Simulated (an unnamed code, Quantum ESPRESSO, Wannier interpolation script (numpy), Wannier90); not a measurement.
# VAu4: anomalous Hall and Nernst conductivities from Wannier functions, part 2 of 4

Wanted: a Wannier model of VAu4 with spin–orbit coupling, checked against the run, and its Hall response.

Quantum ESPRESSO and Wannier90; PBE, plane waves, spinors with spin–orbit coupling; Wannier interpolation.

So far. Step 2 (SCF on spinors): The run ends ferromagnetic, in the typed pattern.

## 6. Wannier90

Level of this step: PBE plane-wave DFT on spinors with spin-orbit coupling, PseudoDojo norm-conserving fully relativistic potentials; Wannier functions (Wannier90).

The subspace is chosen for smoothness across the zone with the frozen states kept; with no localisation steps the functions are the projections of the trial orbitals on that subspace.

Input file w.win:

```
num_wann = 90
num_bands = 182
exclude_bands = 1-40
dis_win_max = 58.71
dis_froz_max = 22.49
dis_num_iter = 100
dis_conv_tol = 1e-7
dis_mix_ratio = 0.8
num_iter = 0
conv_tol = 1e-6
conv_window = 4
num_print_cycles = 50
guiding_centres = true
spinors = true
spn_formatted = true
write_u_matrices = true
begin projections
f=0.000000,0.000000,0.000000:s;p;d
f=0.603416,0.204744,0.808160:s;p;d
f=0.396584,0.795256,0.191840:s;p;d
f=0.204744,0.396584,0.601327:s;p;d
f=0.795256,0.603416,0.398673:s;p;d
end projections
begin unit_cell_cart
ang
 -3.24552517 3.24552517 2.01502802
 3.24552517 -3.24552517 2.01502802
 3.24552517 3.24552517 -2.01502802
end unit_cell_cart
begin atoms_frac
V 0.00000000 0.00000000 0.00000000
Au 0.60341642 0.20474355 0.80815997
Au 0.39658358 0.79525645 0.19184003
Au 0.20474355 0.39658358 0.60132713
Au 0.79525645 0.60341642 0.39867287
end atoms_frac
mp_grid = 4 4 4
begin kpoints
 0.0000000000 0.0000000000 0.0000000000
 0.0000000000 0.0000000000 0.2500000000
 0.0000000000 0.0000000000 0.5000000000
 ... (the rest of the uniform mesh)
end kpoints
```

Launch:

```console
$ OMP_NUM_THREADS=1 mpirun -n 8 wannier90.x w > wannier90.out
```

What it wrote:

```text
[excerpt: banners, tables of k-points and intermediate centres left out]
                                    SYSTEM
                                    ------
                              Lattice Vectors (Ang)
                    a_1    -3.245525   3.245525   2.015028
                    a_2     3.245525  -3.245525   2.015028
                    a_3     3.245525   3.245525  -2.015028
                   Unit Cell Volume:      84.90066  (Ang^3)
                        Reciprocal-Space Vectors (Ang^-1)
                    b_1    -0.000000   0.967977   1.559081
                    b_2     0.967977  -0.000000   1.559081
                    b_3     0.967977   0.967977   0.000000
 *----------------------------------------------------------------------------*
 |   Site       Fractional Coordinate          Cartesian Coordinate (Ang)     |
 +----------------------------------------------------------------------------+
 | v    1   0.00000   0.00000   0.00000   |    0.00000   0.00000   0.00000    |
 | au   1   0.60342   0.20474   0.80816   |    1.32900   3.91681   0.00000    |
 | au   2   0.39658   0.79526   0.19184   |    1.91652  -0.67128   2.01503    |
 | au   3   0.20474   0.39658   0.60133   |    2.57424   1.32900  -0.00000    |
 | au   4   0.79526   0.60342   0.39867   |    0.67128   1.91652   2.01503    |
 *----------------------------------------------------------------------------*
                                ------------
                                K-POINT GRID
                                ------------
             Grid size =  4 x  4 x  4      Total points =   64
 *---------------------------------- MAIN ------------------------------------*
[... cut ...]
  WF centre and spread   58  (  2.588460,  1.316494, -0.000010 )     1.98719560
  WF centre and spread   59  (  2.553972,  1.314165, -0.000010 )     2.02302934
  WF centre and spread   60  (  2.555557,  1.315263, -0.000010 )     2.02525892
  WF centre and spread   61  (  2.582885,  1.311153, -0.000009 )     2.01619596
  WF centre and spread   62  (  2.581981,  1.305477, -0.000009 )     2.01728917
  WF centre and spread   63  (  2.574599,  1.327796,  0.000012 )     0.80144519
  WF centre and spread   64  (  2.574560,  1.327609,  0.000012 )     0.80005988
  WF centre and spread   65  (  2.576294,  1.328200,  0.000008 )     0.78195646
  WF centre and spread   66  (  2.576557,  1.328053,  0.000008 )     0.78125313
  WF centre and spread   67  (  2.574150,  1.329080,  0.000008 )     0.78726613
  WF centre and spread   68  (  2.574068,  1.328917,  0.000008 )     0.78544411
  WF centre and spread   69  (  2.574095,  1.327084, -0.000001 )     0.79904444
  WF centre and spread   70  (  2.574184,  1.327006, -0.000001 )     0.79785700
  WF centre and spread   71  (  2.573467,  1.327473, -0.000001 )     0.79541659
  WF centre and spread   72  (  2.573806,  1.327735, -0.000001 )     0.79365276
  WF centre and spread   73  (  0.673397,  1.912026,  2.015028 )     1.84077746
  WF centre and spread   74  (  0.673419,  1.912068,  2.015028 )     1.83307899
  WF centre and spread   75  (  0.657372,  1.925550,  2.015038 )     1.98123452
  WF centre and spread   76  (  0.657065,  1.929031,  2.015038 )     1.98719560
  WF centre and spread   77  (  0.691553,  1.931360,  2.015038 )     2.02302934
  WF centre and spread   78  (  0.689968,  1.930262,  2.015038 )     2.02525892
  WF centre and spread   79  (  0.662640,  1.934372,  2.015037 )     2.01619596
  WF centre and spread   80  (  0.663544,  1.940048,  2.015037 )     2.01728917
  WF centre and spread   81  (  0.670926,  1.917729,  2.015016 )     0.80144519
  WF centre and spread   82  (  0.670965,  1.917916,  2.015016 )     0.80005988
  WF centre and spread   83  (  0.669231,  1.917325,  2.015020 )     0.78195646
  WF centre and spread   84  (  0.668968,  1.917472,  2.015020 )     0.78125313
  WF centre and spread   85  (  0.671375,  1.916445,  2.015020 )     0.78726613
  WF centre and spread   86  (  0.671457,  1.916608,  2.015020 )     0.78544411
  WF centre and spread   87  (  0.671430,  1.918441,  2.015029 )     0.79904444
  WF centre and spread   88  (  0.671341,  1.918519,  2.015029 )     0.79785700
  WF centre and spread   89  (  0.672058,  1.918052,  2.015029 )     0.79541659
  WF centre and spread   90  (  0.671720,  1.917790,  2.015029 )     0.79365276
  Sum of centres and spreads (116.838906,116.838906, 72.541009 )   118.48732051
         Spreads (Ang^2)       Omega I      =    68.415186669
        ================       Omega D      =     0.000755672
                               Omega OD     =    50.071378172
    Final Spread (Ang^2)       Omega Total  =   118.487320512
 Writing checkpoint file w.chk... done
 *---------------------------------------------------------------------------*
 |                               PLOTTING                                    |
 *---------------------------------------------------------------------------*
 *===========================================================================*
 *===========================================================================*
 All done: wannier90 exiting
```

This step gave:

- gauge-invariant spread: 68.42 Å²
- diagonal spread: 7.56e-4 Å²
- off-diagonal spread: 50.07 Å²
- total spread: 118.5 Å²

## 7. Check of the interpolation

Before any sum the model is held against the path.

Input file w.win:

```
(the same file with)
geninterp = true
```

Launch:

```console
$ OMP_NUM_THREADS=1 postw90.x w > geninterp.out
```

What it wrote:

```text
[excerpt: banners, tables of k-points and intermediate centres left out]
                                    SYSTEM
                                    ------
                              Lattice Vectors (Ang)
                    a_1    -3.245525   3.245525   2.015028
                    a_2     3.245525  -3.245525   2.015028
                    a_3     3.245525   3.245525  -2.015028
                   Unit Cell Volume:      84.90066  (Ang^3)
                        Reciprocal-Space Vectors (Ang^-1)
                    b_1    -0.000000   0.967977   1.559081
                    b_2     0.967977  -0.000000   1.559081
                    b_3     0.967977   0.967977   0.000000
 *----------------------------------------------------------------------------*
 |   Site       Fractional Coordinate          Cartesian Coordinate (Ang)     |
 +----------------------------------------------------------------------------+
 | v    1   0.00000   0.00000   0.00000   |    0.00000   0.00000   0.00000    |
 | au   1   0.60342   0.20474   0.80816   |    1.32900   3.91681   0.00000    |
 | au   2   0.39658   0.79526   0.19184   |    1.91652  -0.67128   2.01503    |
 | au   3   0.20474   0.39658   0.60133   |    2.57424   1.32900  -0.00000    |
 | au   4   0.79526   0.60342   0.39867   |    0.67128   1.91652   2.01503    |
 *----------------------------------------------------------------------------*
 *-------------------------------- POSTW90 -----------------------------------*
 |  Number of Wannier Functions               :                90             |
 |  Number of electrons per state             :                 1             |
 |  Scissor shift applied to conduction bands :             0.000             |
 |  Number of valence bands                   :       not defined             |
[... cut ...]
 *----------------------------------------------------------------------------*
 *----------------------------------------------------------------------------*
 *------------------------Generic Band Interpolation--------------------------*
 |  Compute Properties at given k-points      :                 T             |
 |  Calculate band gradients                  :                 F             |
 |  Write data into a single file             :                 T             |
 *----------------------------------------------------------------------------*
 *---------------------------------- K-MESH ----------------------------------*
 +----------------------------------------------------------------------------+
 |                    Distance to Nearest-Neighbour Shells                    |
 |                    ------------------------------------                    |
 |          Shell             Distance (Ang^-1)          Multiplicity         |
 |          -----             -----------------          ------------         |
 +----------------------------------------------------------------------------+
 | The b-vectors are chosen automatically                                     |
 | The following shells are used:                       1,  2                 |
 +----------------------------------------------------------------------------+
 |                        Shell   # Nearest-Neighbours                        |
 |                        -----   --------------------                        |
 |                          1               4                                 |
 |                          2               8                                 |
 +----------------------------------------------------------------------------+
 | Completeness relation is fully satisfied [Eq. (B1), PRB 56, 12847 (1997)]  |
 +----------------------------------------------------------------------------+
 |                  b_k Vectors (Ang^-1) and Weights (Ang^2)                  |
 |                  ----------------------------------------                  |
 |            No.         b_k(x)      b_k(y)      b_k(z)        w_b           |
 |            ---        --------------------------------     --------        |
 +----------------------------------------------------------------------------+
 |                           b_k Directions (Ang^-1)                          |
 |                           -----------------------                          |
 |            No.           x           y           z                         |
 |            ---        --------------------------------                     |
 +----------------------------------------------------------------------------+
 Reading restart information from file w.chk :
 written on   at 03:27:39 ... done
 *---------------------------------------------------------------------------*
 |                      Generic Band Interpolation routines                  |
 *---------------------------------------------------------------------------*
 |                                All done.                                  |
 *---------------------------------------------------------------------------*
 *===========================================================================*
 *===========================================================================*
 All done: postw90 exiting
[key lines of the parts left out:]
|  Fermi energy (eV)                         :             0.000             |
```

Hardware: 1 MPI rank.

Wannier model against the run's bands. The electronic bands at the labelled points (eV, zero at the Fermi level; # counts the bands kept):

```
  point    #38    #39    #40    #41    #42   #43   #44   #45
      Γ  -0.54   0.03   0.09   0.64   1.35  1.43  1.54  1.62
halfway  -0.53  -0.13   0.01   0.22   0.25  1.19  1.31  1.58
      X  -0.41  -0.18   0.20   0.33   0.73  0.75  0.82  0.96
halfway  -1.18  -0.74  -0.25  -0.10  -0.08  0.33  0.35  0.90
      M  -1.72  -1.65  -1.64  -0.01   0.22  0.24  0.34  0.45
halfway  -1.24  -0.49  -0.12  -0.11   0.25  0.66  0.91  1.09
      Γ  -0.54   0.03   0.09   0.64   1.35  1.43  1.54  1.62
halfway  -0.60  -0.41  -0.34  -0.17  -0.09  0.97  1.21  2.29
      Z  -1.55  -1.42  -1.36  -0.45  -0.26  0.01  0.12  0.44
halfway  -1.11  -1.01  -0.93  -0.39  -0.25  0.11  0.34  1.10
     Z0  -1.55  -1.42  -1.36  -0.45  -0.26  0.01  0.12  0.44
```

The same for DFT:

```
point    #38    #39    #40    #41    #42   #43   #44   #45
    Γ  -0.54   0.03   0.09   0.64   1.35  1.43  1.54  1.62
    X  -0.41  -0.18   0.20   0.33   0.73  0.75  0.82  0.96
    M  -1.72  -1.65  -1.64  -0.01   0.22  0.24  0.34  0.45
    Γ  -0.54   0.03   0.09   0.64   1.35  1.43  1.54  1.62
    Z  -1.56  -1.43  -1.37  -0.45  -0.27  0.01  0.12  0.44
   Z0  -1.56  -1.43  -1.37  -0.45  -0.27  0.01  0.12  0.44
```

Numbers from this step:

```yaml
miss_along_the_path_near_the_fermi_energy_r_m_s: 0.0058 eV
miss_along_the_path_near_the_fermi_energy_largest: 0.0422 eV
```

## 8. Hall conductivity by postw90

postw90 sums the same curvature point by point at zero temperature, here on a coarse mesh as a check of size and sign.

Input file w.win:

```
(the same file with)
berry = true
berry_task = ahc
berry_kmesh = 12 12 12
berry_curv_adpt_kmesh = 3
berry_curv_adpt_kmesh_thresh = 50
fermi_energy_min = 18.4937
fermi_energy_max = 20.4937
fermi_energy_step = 0.1
```

Launch:

```console
$ OMP_NUM_THREADS=1 mpirun -n 8 postw90.x w > ahc.out
```

What it wrote:

```text
[excerpt: banners, tables of k-points and intermediate centres left out]
                                    SYSTEM
                                    ------
                              Lattice Vectors (Ang)
                    a_1    -3.245525   3.245525   2.015028
                    a_2     3.245525  -3.245525   2.015028
                    a_3     3.245525   3.245525  -2.015028
                   Unit Cell Volume:      84.90066  (Ang^3)
                        Reciprocal-Space Vectors (Ang^-1)
                    b_1    -0.000000   0.967977   1.559081
                    b_2     0.967977  -0.000000   1.559081
                    b_3     0.967977   0.967977   0.000000
 *----------------------------------------------------------------------------*
 |   Site       Fractional Coordinate          Cartesian Coordinate (Ang)     |
 +----------------------------------------------------------------------------+
 | v    1   0.00000   0.00000   0.00000   |    0.00000   0.00000   0.00000    |
 | au   1   0.60342   0.20474   0.80816   |    1.32900   3.91681   0.00000    |
 | au   2   0.39658   0.79526   0.19184   |    1.91652  -0.67128   2.01503    |
 | au   3   0.20474   0.39658   0.60133   |    2.57424   1.32900  -0.00000    |
 | au   4   0.79526   0.60342   0.39867   |    0.67128   1.91652   2.01503    |
 *----------------------------------------------------------------------------*
 *-------------------------------- POSTW90 -----------------------------------*
 |  Number of Wannier Functions               :                90             |
 |  Number of electrons per state             :                 1             |
 |  Scissor shift applied to conduction bands :             0.000             |
 |  Number of valence bands                   :       not defined             |
[... cut ...]
 ==========    -1.2145    -7.9582  -764.8678
 Fermi energy (ev):   19.4937
  Points triggering refinement:   10( 0.58%)
 AHC (S/cm)       x          y          z
 ==========   -21.2157    -6.9308  -958.6935
 Fermi energy (ev):   19.5937
  Points triggering refinement:   96( 5.56%)
 AHC (S/cm)       x          y          z
 ==========   -11.2899    16.2212 -1336.6914
 Fermi energy (ev):   19.6937
  Points triggering refinement:   62( 3.59%)
 AHC (S/cm)       x          y          z
 ==========     8.3302    -9.1284 -1065.6764
 Fermi energy (ev):   19.7937
  Points triggering refinement:   89( 5.15%)
 AHC (S/cm)       x          y          z
 ==========    33.0702     9.5683  -477.7221
 Fermi energy (ev):   19.8937
  Points triggering refinement:   44( 2.55%)
 AHC (S/cm)       x          y          z
 ==========    13.2161     4.9672  -383.3411
 Fermi energy (ev):   19.9937
  Points triggering refinement:   24( 1.39%)
 AHC (S/cm)       x          y          z
 ==========    14.0046   -12.1761  -337.4333
 Fermi energy (ev):   20.0937
  Points triggering refinement:   18( 1.04%)
 AHC (S/cm)       x          y          z
 ==========    13.8499     1.7744  -348.7743
 Fermi energy (ev):   20.1937
  Points triggering refinement:   23( 1.33%)
 AHC (S/cm)       x          y          z
 ==========     1.9522     2.4017   -99.3923
 Fermi energy (ev):   20.2937
  Points triggering refinement:   12( 0.69%)
 AHC (S/cm)       x          y          z
 ==========     4.6908     3.7644   -30.3100
 Fermi energy (ev):   20.3937
  Points triggering refinement:   28( 1.62%)
 AHC (S/cm)       x          y          z
 ==========    -5.8285    -5.8582    -5.4718
 Fermi energy (ev):   20.4937
  Points triggering refinement:   60( 3.47%)
 AHC (S/cm)       x          y          z
 ==========     4.4792    19.2442   159.8355
 *===========================================================================*
 *===========================================================================*
 All done: postw90 exiting
```

T = 0 K, mesh [12, 12, 12]. Table of anomalous Hall conductivity by shift of the Fermi energy, zero at the Fermi energy typed for the model:

```
shift of the Fermi energy (eV)  yz (S/cm)  zx (S/cm)  xy (S/cm)
                        -1.000       -6.8       -6.1        204
                        -0.900        0.5       -3.4        147
                        -0.800       14.2        5.6        137
                        -0.700       13.2        6.2       88.4
                        -0.600         -4       -4.1       -151
                        -0.500       -1.2      -12.7       -140
                        -0.400       -134      -53.7       -345
                        -0.300       22.2         21       -706
                        -0.200       15.4       -9.7       -782
                        -0.100       -1.2         -8       -765
                         0.000      -21.2       -6.9       -959
                         0.100      -11.3       16.2      -1337
                         0.200        8.3       -9.1      -1066
                         0.300       33.1        9.6       -478
                         0.400       13.2          5       -383
                         0.500         14      -12.2       -337
                         0.600       13.8        1.8       -349
                         0.700          2        2.4      -99.4
                         0.800        4.7        3.8      -30.3
                         0.900       -5.8       -5.9       -5.5
                         1.000        4.5       19.2        160
```

The scan is centred on the Fermi energy typed for the model. At zero temperature and on this coarse mesh it is a rough check: at zero shift it gives (-21, -7, -959) S/cm, and the dense sum at 300 K, made further on, gives (0, 0, -1176).

(Part 2 of 4 ends here.)

[Logs and program files are shortened in this print: banners, set-up blocks, solver, clock and traceback lines can be left out without a mark of their own.]

[Logs are printed without paths, hosts, clocks, repeated set-up lines and the standing remarks that a program may print on its own settings, such as how far it seeks lower states.]

[Hosts, paths, dates, database ids (printed as entryN), source tags and the programs' standing remarks are cut or masked in the printed files.]

[Where a cell is said to come from a database of computed structures, the database is the Materials Project.]

[Lattice constants of own cells that a recipe calls measured were typed without a cited source.]

[This study's Quantum ESPRESSO runs used version 7.5.]
